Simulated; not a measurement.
# SnTe (Fm-3m): energy less the reference against strain, fitted and tested on a withheld row

The database entry behind the starting cell differs from later determinations by our own check (about 0.3 % short), so it need not match the best structure at ambient conditions.

System: SnTe (Fm-3m), 1 Sn and 1 Te in the cell. From the study “SnTe (Fm-3m): modes against biaxial strain in the (001) plane”.

Method: DFT PBEsol, scalar-relativistic, plane waves, PAW; PAW set soft_1. Settings shared by all rows: cutoff 420 eV, Gaussian occupations, smearing width 0.01 eV. At strain (%) 3 and 4 the gap on the mesh is under 0.05 eV, where mesh and smearing no longer suit, so these members are left out. Spin-orbit coupling is left out, which can matter for the heavy elements here. The PAW files were made for PBE; the program adapts parts of them to the functional of the run, but their partial waves stay those of PBE, an approximation that was not tested in this session. Only the zone centre was solved, so an instability at another wavevector cannot show here.

Stress is positive in compression; energies are extrapolated to zero smearing, and E0 is that at rest; imaginary frequencies occur in the series; members with a gap under 0.05 eV are left out; the edges not held and the atoms are relaxed in each cell.

Results; the value marked ? is withheld:

```
strain (%)  energy less the reference (meV/atom)
        -4                                 50.39
        -3                                 27.32
        -2                                 11.71
        -1                                  2.83
         0                                  0.00
         1                                  2.58
         2                                     ?
```

Q: Fit the rows given and predict the energy less the reference at strain = 2 %.

**Law.** Counted from rest, the energy starts with the square of the strain, and a cubic term holds the first anharmonic part. In symbols, E = c2 x² + c3 x³, x in %, with energy less the reference in meV/atom.

**Fit.** Least squares on 5 rows gives c2 = 2.7 and c3 = -0.11229.

```
strain (%)  computed     fit  computed − fit
        -4     50.39  50.387           0.003
        -3     27.32  27.332          -0.012
        -2     11.71  11.698           0.012
        -1      2.83   2.812           0.018
         1      2.58   2.588          -0.008
```

The cubic term is negative, so stretching costs less than compression of the same size.

**Prediction.** At strain = 2 % the law predicts 9.902 meV/atom. The computed value is 9.98 meV/atom, 0.078 above the prediction. The row lies beyond the fitted rows, so this is an extrapolation. The miss is 6.8 times the rms residual of the fit, 0.012.

Wall times in the study that this comes from, which may hold more runs than are used here (PBEsol, SnTe, 2 atoms, cutoff 420 eV), all on 4 threads of Intel Xeon Platinum 8488C (Sapphire Rapids), shared host:

| run | k-mesh | runs | wall time |
| --- | --- | --- | --- |
| cell relaxation | 10×10×10 | 1 | 2.7 s |
| cell relaxation | 12×12×12 | 7 | 2.2 to 8 s each |
| DFPT phonons | 12×12×12 | 7 | 9.6 to 25 s each |

[Logs are printed without paths, hosts, clocks, repeated set-up lines and the standing remarks that a program may print on its own settings, such as how far it seeks lower states.]

[Hosts, paths, dates, database ids (printed as entryN), source tags and the programs' standing remarks are cut or masked in the printed files.]
